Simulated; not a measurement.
# Charge state +1 of V_S-Al_Cd in CdS (F-43m)

Aim: the structure, spin and electronic states of V_S-Al_Cd in CdS (F-43m) with charge +1. The model is a cell of 54 host atoms with 1 site emptied and Al put on another atom's site.

Method: plane-wave PAW DFT, r2SCAN; relaxation and single points of a defect supercell at fixed charge in a uniform background.

**1. Set-up**

The cell holds 53 atoms: 26 Cd, 26 S and 1 Al. Cell: a = 12.471 Å, b = 12.471 Å, c = 12.471 Å, α = 60.0°, β = 60.0°, γ = 60.0°. It derives from CdS (space group F-43m). Nearest the centre at fractional (0.292, 0.625, 0.625): Al34 at 1.27 Å, Cd28 at 3.20 Å, Cd16 at 3.20 Å, Cd32 at 3.20 Å, S15 at 3.20 Å, S11 at 3.20 Å, S27 at 3.20 Å, S21 at 4.35 Å. The cell carries charge +1.

Screening for the image-charge correction: ε∞ = 6.49, ε0 = 10.34, computed on the host (DFPT, PBEsol, on the r2SCAN cell), and a cell off the functional's own equilibrium shifts the ionic part.

The cell's shortest repeat is 12.5 Å.

Spin is on, and the cell's moment is fixed at 2 μB.

**2. Relaxation, r2SCAN**

Each atom starts 0.05 Å or so off its site in a random direction: a symmetric start keeps its symmetry, and would miss off-centre moves and Jahn–Teller distortions. Forces are taken at one point at (¼, ¼, ¼). The cell holds 1 electron fewer than the neutral one, with a uniform background that keeps it neutral on the whole. The moment is locked at 2 μB to get this spin state; other moments, where tried, are runs of their own.

The input, qp1_M2.relax/input.yaml:

```yaml
crystal:
  lattice:
    - [0.0, 8.81802968, 8.81802968]
    - [8.81802968, 0.0, 8.81802968]
    - [8.81802968, 8.81802968, 0.0]
  atoms:
    - { symbol: Cd, position: [0.0, 0.0, 0.0] }
    - { symbol: S, position: [0.25, 0.25, 0.25] }
    - { symbol: Cd, position: [0.0, 0.0, 0.33333333] }
    - { symbol: S, position: [0.25, 0.25, 0.58333333] }
    - { symbol: Cd, position: [0.0, 0.0, 0.66666667] }
    - { symbol: S, position: [0.25, 0.25, 0.91666667] }
    - { symbol: Cd, position: [0.0, 0.33333333, 0.0] }
    - { symbol: S, position: [0.25, 0.58333333, 0.25] }
    - { symbol: Cd, position: [0.0, 0.33333333, 0.33333333] }
    - { symbol: Cd, position: [0.0, 0.33333333, 0.66666667] }
    - { symbol: S, position: [0.25, 0.58333333, 0.91666667] }
    - { symbol: Cd, position: [0.0, 0.66666667, 0.0] }
    - { symbol: S, position: [0.25, 0.91666667, 0.25] }
    - { symbol: Cd, position: [0.0, 0.66666667, 0.33333333] }
    - { symbol: S, position: [0.25, 0.91666667, 0.58333333] }
    - { symbol: Cd, position: [0.0, 0.66666667, 0.66666667] }
    - { symbol: S, position: [0.25, 0.91666667, 0.91666667] }
    - { symbol: Cd, position: [0.33333333, 0.0, 0.0] }
    - { symbol: S, position: [0.58333333, 0.25, 0.25] }
    - { symbol: Cd, position: [0.33333333, 0.0, 0.33333333] }
    - { symbol: S, position: [0.58333333, 0.25, 0.58333333] }
    - { symbol: Cd, position: [0.33333333, 0.0, 0.66666667] }
    - { symbol: S, position: [0.58333333, 0.25, 0.91666667] }
    - { symbol: Cd, position: [0.33333333, 0.33333333, 0.0] }
    - { symbol: S, position: [0.58333333, 0.58333333, 0.25] }
    - { symbol: Cd, position: [0.33333333, 0.33333333, 0.33333333] }
    - { symbol: S, position: [0.58333333, 0.58333333, 0.58333333] }
    - { symbol: Cd, position: [0.33333333, 0.33333333, 0.66666667] }
    - { symbol: S, position: [0.58333333, 0.58333333, 0.91666667] }
    - { symbol: Cd, position: [0.33333333, 0.66666667, 0.0] }
    - { symbol: S, position: [0.58333333, 0.91666667, 0.25] }
    - { symbol: Cd, position: [0.33333333, 0.66666667, 0.33333333] }
    - { symbol: S, position: [0.58333333, 0.91666667, 0.58333333] }
    - { symbol: Al, position: [0.33333333, 0.66666667, 0.66666667] }
    - { symbol: S, position: [0.58333333, 0.91666667, 0.91666667] }
    - { symbol: Cd, position: [0.66666667, 0.0, 0.0] }
    - { symbol: S, position: [0.91666667, 0.25, 0.25] }
    - { symbol: Cd, position: [0.66666667, 0.0, 0.33333333] }
    - { symbol: S, position: [0.91666667, 0.25, 0.58333333] }
    - { symbol: Cd, position: [0.66666667, 0.0, 0.66666667] }
    - { symbol: S, position: [0.91666667, 0.25, 0.91666667] }
    - { symbol: Cd, position: [0.66666667, 0.33333333, 0.0] }
    - { symbol: S, position: [0.91666667, 0.58333333, 0.25] }
    - { symbol: Cd, position: [0.66666667, 0.33333333, 0.33333333] }
    - { symbol: S, position: [0.91666667, 0.58333333, 0.58333333] }
    - { symbol: Cd, position: [0.66666667, 0.33333333, 0.66666667] }
    - { symbol: S, position: [0.91666667, 0.58333333, 0.91666667] }
    - { symbol: Cd, position: [0.66666667, 0.66666667, 0.0] }
    - { symbol: S, position: [0.91666667, 0.91666667, 0.25] }
    - { symbol: Cd, position: [0.66666667, 0.66666667, 0.33333333] }
    - { symbol: S, position: [0.91666667, 0.91666667, 0.58333333] }
    - { symbol: Cd, position: [0.66666667, 0.66666667, 0.66666667] }
    - { symbol: S, position: [0.91666667, 0.91666667, 0.91666667] }
  host:
    repeats: [3, 3, 3]
    atoms:
      - { symbol: Cd, position: [0.0, 0.0, 0.0] }
      - { symbol: S, position: [0.75, 0.75, 0.75] }
total_charge: 1
basis:
  ecutwfc: 500
  xc_grid: 2
hamiltonian:
  xc: r2scan
  pseudopotentials: { kind: paw, paw: { folder: soft_1 } }
kpoints:
  mp_grid: { grid: [1, 1, 1], shift: [0.25, 0.25, 0.25] }
magnetization:
  spin_polarized: true
  initial_magnetization: 2
  spin_locking: { lock_magnetization: hard }
scf:
  occupations: { method: fixed }
  max_iter: 100
output:
  forces: true
  charged_corrections:
    epsilon: 6.49
    static_epsilon: 10.34
    defect_position: [0.291667, 0.625, 0.625]
relax:
  f_tol: 0.02
  max_steps: 80
  random_displacement: { amplitude: 0.05, seed: 8424 }
checkpoint:
  write: "../qp1_M2.relax.run"
  compress: false
  write_wavefunctions: true
  write_every: 100000
```

The run is started by

```console
$ dft run input.yaml --threads 32 --pin off --max-ram 56524MiB --backend cuda --events-out ev --progress --plain --runs-dir out --max-vram 78GiB
```

The log of the run:

```text
Warning: This run holds its total moment fixed (magnetization.spin_locking.lock_magnetization: hard) and mixes its density by anderson or broyden (scf.mixing.algorithm, typed or taken by auto). Slabs  [...]
Engine: dft, aarch64-unknown-linux-gnu
[...]
Pseudopotential: Cd, paw, valence charge 20, recommended cutoff 500 eV (meta_gga), soft_1/Cd.paw
Pseudopotential: S, paw, valence charge 6, recommended cutoff 500 eV (meta_gga), soft_1/S.paw
Pseudopotential: Al, paw, valence charge 3, recommended cutoff 500 eV (meta_gga), soft_1/Al.paw
Functional definition: r2SCAN
[...]
Crystal: 53 atoms, lattice volume = 1371.338 Å³
Basis set: ecut = 500 eV, 34717 PW (Γ), exchange–correlation on 192×192×192 points (8 copies of the dense FFT grid, shifted against one another)
[...]
SCF iter   1: F=—  HF=-239110.898490 eV  |F-HF|=—  |Δ(HF+E_count)|=         —  Δρ=1.88e-2 (↑1.64e-2 ↓1.88e-2)  dr2=1.48e1  dr2_τ=9.10e-2  dr2_m=7.10e-2  M=2.000 μB ∫|m|=2.000 μB  β_m=1.20  ethr=2.19e- [...]
[...]
spin=Collinear: Resta preconditioning applied to the charge; magnetization (m = ρ↑ − ρ↓) channel mixes plain (no charge-response kernel on spin).
SCF iter   2: F=—  HF=-239109.829480 eV  |F-HF|=—  |Δ(HF+E_count)|=    1.07e0  Δρ=1.16e-2 (↑1.16e-2 ↓1.14e-2)  dr2=6.25e0  dr2_τ=1.01e-1  dr2_m=5.01e-3  M=2.000 μB ∫|m|=2.090 μB  β_m=1.20  ethr=2.19e- [...]
[...]
SCF 1 converged in 12 iterations: F = -239110.200808 eV  dr2 = 1.13e-6
[...]
SCF 2 converged in 9 iterations: F = -239111.211010 eV  dr2 = 7.28e-6
[...]
SCF 9 converged in 9 iterations: F = -239111.425621 eV  dr2 = 7.71e-8
[...]
SCF 11 converged in 2 iterations: F = -239111.425997 eV  dr2 = 1.20e-8
[...]
--- Relaxed structure (10 steps of the walk, 9 accepted, 0 SCFs on fresh bases) ---
[...]
```

Run time: 17 s. Hardware: 1 × NVIDIA GB200 with 32 threads of Arm Neoverse V2, shared host; peak memory 3.1 GiB; 57 s of CPU time.

The steps of the relaxation:

```csv
step,energy less that of the first step (eV),largest force component (eV/Å)
1,0.0000,1.0150
2,-1.0102,0.5265
3,-1.1425,0.1378
4,-1.1624,0.0580
5,-1.1805,0.0463
6,-1.2134,0.1052
7,-1.2208,0.1207
8,-1.2205,0.0977
9,-1.2248,0.0297
10,-1.2252,0.0029
```

Relaxation step 8 was tried and not accepted.

The atoms that moved most (Å, from the sites as typed, ahead of the random displacement, the mean shift of all atoms taken out):

```csv
atom,dx,dy,dz,length
Cd28,-0.289,0.240,-0.289,0.474
Cd32,-0.288,-0.288,0.240,0.473
Cd16,0.240,-0.288,-0.288,0.473
S11,-0.108,-0.108,0.170,0.229
S27,0.170,-0.108,-0.108,0.229
S15,-0.108,0.169,-0.108,0.228
S4,-0.053,-0.046,-0.053,0.088
S8,-0.053,-0.052,-0.046,0.087
```

The largest force component ends at 0.0029 eV/Å, within the tolerance of 0.02 eV/Å. The energy fell by 1.23 eV, counted from the randomly displaced start.

The atoms nearest to the centre after the run:

```csv
atom,distance (Å)
Al34,1.337
S27,3.021
S11,3.022
S15,3.025
Cd28,3.652
Cd32,3.654
Cd16,3.654
S21,4.318
S6,4.319
S25,4.320
S47,4.321
S13,4.322
S51,4.323
Cd46,4.326
Cd24,4.327
Cd50,4.328
```

**3. Single point on the relaxed structure**

The relaxed structure is kept and the sampling changed to a 2×2×2 shifted mesh. This run also reports how far each state near the gap is spread, and the spin density at the nuclei.

The sampling is now a 2×2×2 shifted mesh.

The input, qp1_M2.point/input.yaml:

```yaml
crystal:
  checkpoint: "../qp1_M2.relax.run"
  host: checkpoint
total_charge: 1
basis:
  ecutwfc: 500
  xc_grid: 2
hamiltonian:
  xc: r2scan
  pseudopotentials: { kind: paw, paw: { folder: soft_1 } }
kpoints:
  mp_grid: { grid: [2, 2, 2], shift: [0.5, 0.5, 0.5] }
magnetization:
  spin_polarized: true
  initial_magnetization: 2
  spin_locking: { lock_magnetization: hard }
scf:
  occupations: { method: fermi_dirac, width: 0.01 }
  max_iter: 100
output:
  forces: true
  eigenvalues: true
  charged_corrections:
    epsilon: 6.49
    static_epsilon: 10.34
    defect_position: [0.291667, 0.625, 0.625]
  eigenstates: { localisation: true }
  populations: true
  efg: {}
checkpoint:
  read: "../qp1_M2.relax.run"
  write: "../qp1_M2.point.run"
  compress: false
  write_wavefunctions: false
  write_every: 100000
```

The log of the run:

```text
[...]
crystal.checkpoint: the structure is that of <dir>, a `relax` run, at its step 10: its result, under r2scan at a charge of 1 e; 53 atoms read, 0 with a starting moment; crystal.structure_sha256 for th [...]
Cd: output.efg is read without spin–orbit coupling, which moves field gradients at and beside such atoms by some per cent and up to a factor of two; PAW files take it under magnetization.noncollinear  [...]
[...]
Crystal: 53 atoms, lattice volume = 1371.338 Å³
Basis set: ecut = 500 eV, 34717 PW (Γ), exchange–correlation on 192×192×192 points (8 copies of the dense FFT grid, shifted against one another)
Bands: 408, of which v1, the nominal top of the filled ones, is band 339 counted from 1 (338 counted from 0)
[...]
k-points: 4 of 8 (time reversal used)
[...]
SCF 1 converged in 11 iterations: F = -239112.510407 eV  dr2 = 2.21e-8
[...]
SCF converged after 11 iterations
[...]
--- Löwdin populations: 53 sites ---
[...]
spilling = 0.007019 (of n_electrons = 678.000000)
[...]
```

Run time: 11 s. Hardware: 1 × NVIDIA GB200 with 32 threads; peak memory 3.8 GiB; 2.4 min of CPU time.

Under r2SCAN at a 2×2×2 shifted mesh the largest force component on this structure is 0.07 eV/Å.

States next to the filling edge at the first k-point, on the run's own zero (eigenstates.tsv). The participation number counts the atoms that a state is spread over, of 53; bands count from 0.

```csv
spin,band,energy (eV),occupation,participation,largest share on,share
down,332,5.483,1.00,30.9,S19,0.05
down,333,5.531,1.00,28.5,S37,0.08
down,334,5.583,1.00,33.5,S37,0.06
down,335,5.583,1.00,33.5,S37,0.06
down,336,5.929,1.00,31.1,S19,0.06
down,337,5.929,1.00,31.1,S41,0.06
down,338,7.772,0.00,35.0,Al34,0.09
down,339,8.645,0.00,17.7,Al34,0.16
down,340,9.058,0.00,37.6,Al34,0.09
down,341,9.424,0.00,27.0,Cd28,0.12
down,342,9.424,0.00,27.0,Cd16,0.12
up,334,5.563,1.00,33.3,S37,0.06
up,335,5.563,1.00,33.3,S37,0.06
up,336,5.910,1.00,30.8,S49,0.06
up,337,5.910,1.00,30.8,S41,0.06
up,338,6.964,1.00,5.0,Al34,0.42
up,339,8.096,1.00,39.7,Al34,0.09
up,340,8.857,0.00,25.7,Cd16,0.09
up,341,9.289,0.00,39.3,Al34,0.04
up,342,9.352,0.00,24.5,Cd16,0.11
up,343,9.352,0.00,24.5,Cd28,0.14
up,344,9.576,0.00,37.2,S35,0.06
```

Under r2SCAN at the first k-point of a 2×2×2 shifted mesh, the highest filled state is spin up, spread over 40 of 53 atoms, and the lowest empty one, 0.32 eV below it, is spin down, spread over 35 of 53 atoms.

The largest moments in the atoms' spheres: Al34 0.15, S15 0.04, S27 0.04, S11 0.04, S4 0.02, S45 0.02 μB.

Isotropic hyperfine couplings from the contact spin densities (Fermi contact term with core polarisation, no dipolar part), the largest:

```csv
atom,isotope,distance from the centre (Å),contact spin density (e/Å³),A (MHz)
Al34,27Al,1.34,5.18,447.5
Cd16,111Cd,3.65,3.51,-247.9
Cd32,111Cd,3.65,3.51,-247.8
Cd28,111Cd,3.65,3.51,-247.6
Cd52,111Cd,5.23,2.35,-165.5
Cd30,111Cd,5.23,2.35,-165.5
Cd22,111Cd,5.23,2.34,-165.2
Cd48,111Cd,6.67,2.05,-144.4
Cd18,111Cd,6.67,2.04,-144.3
Cd40,111Cd,6.67,2.04,-144.3
```

From the caveats of place-levels on the r2SCAN run of this state at a 2×2×2 shifted mesh, each cut to its opening words:

- charge +1 (2 μB): its moments are held at its close (magnetization.spin_locking), by a field of 0.436 eV a Bohr magneton, and its energy and levels are of the state that this [...]
- charge +1 (2 μB): flagged: stability check not made

**4. Outcome**

```
charge                                                                 : +1
total moment                                                           : 2.00 μB, locked in the input
energy over the lowest state of this charge, uncorrected               : 1.48 eV
energy gained in the first finished relaxation of this state as set up : 1.23 eV, from the randomly displaced start
largest displacement from the ideal sites                              : 0.47 Å
atoms nearest to the centre                                            : Al 1.34, S 3.02, S 3.02, S 3.02, Cd 3.65, Cd 3.65, Cd 3.65 Å
correction by place-levels, image charge and alignment (r2SCAN)        : -0.08 eV
highest filled state at the first k-point                              : spin up, spread over 40 of 53 atoms
lowest empty state at the first k-point                                : 0.32 eV below it, spin down, spread over 35 of 53 atoms
largest contact hyperfine coupling                                     : 448 MHz (27Al, Al34)
```

In words: At charge +1 the cell relaxes by 1.23 eV from its start (a figure that depends in part on that start) in its first finished relaxation; after the last one (r2SCAN) atoms stand up to 0.47 Å from the ideal sites; at the first k-point the highest filled state is spread over 40 of 53 atoms and the lowest empty one lies 0.32 eV below it. place-levels (r2SCAN) holds charge +1 at 0 μB (lowest) and 2 μB (1.50 eV over the lowest), and puts (+2/+1) at 0.55 eV (no change of the lowest state) and (+1/0) at 1.75 eV (no change of the lowest state) above the valence top, with a gap of 1.54 eV. Another run of this charge, with another spin or start, lies 1.48 eV lower under r2SCAN at a 2×2×2 shifted mesh, so this is not the ground state. The energy fell by 1.225 eV from the randomly displaced start; against the sites as typed, Cd28 ends farthest off, by 0.47 Å, once the mean shift is taken out. Limits: r2SCAN makes the gap too small and tends to spread out bound carriers; spin–orbit coupling, which can matter with heavy atoms, is left out.

[Logs are printed without paths, hosts, clocks, repeated set-up lines and the standing remarks that a program may print on its own settings, such as how far it seeks lower states.]

[Hosts, paths, dates, database ids (printed as entryN), source tags and the programs' standing remarks are cut or masked in the printed files.]

[A defect's name tells the site on which it was built; relaxed atoms can leave that site.]

[For some hosts the program warned that the k-mesh of the response run may be too coarse for force constants and the static dielectric constant; such warnings are not shown here.]
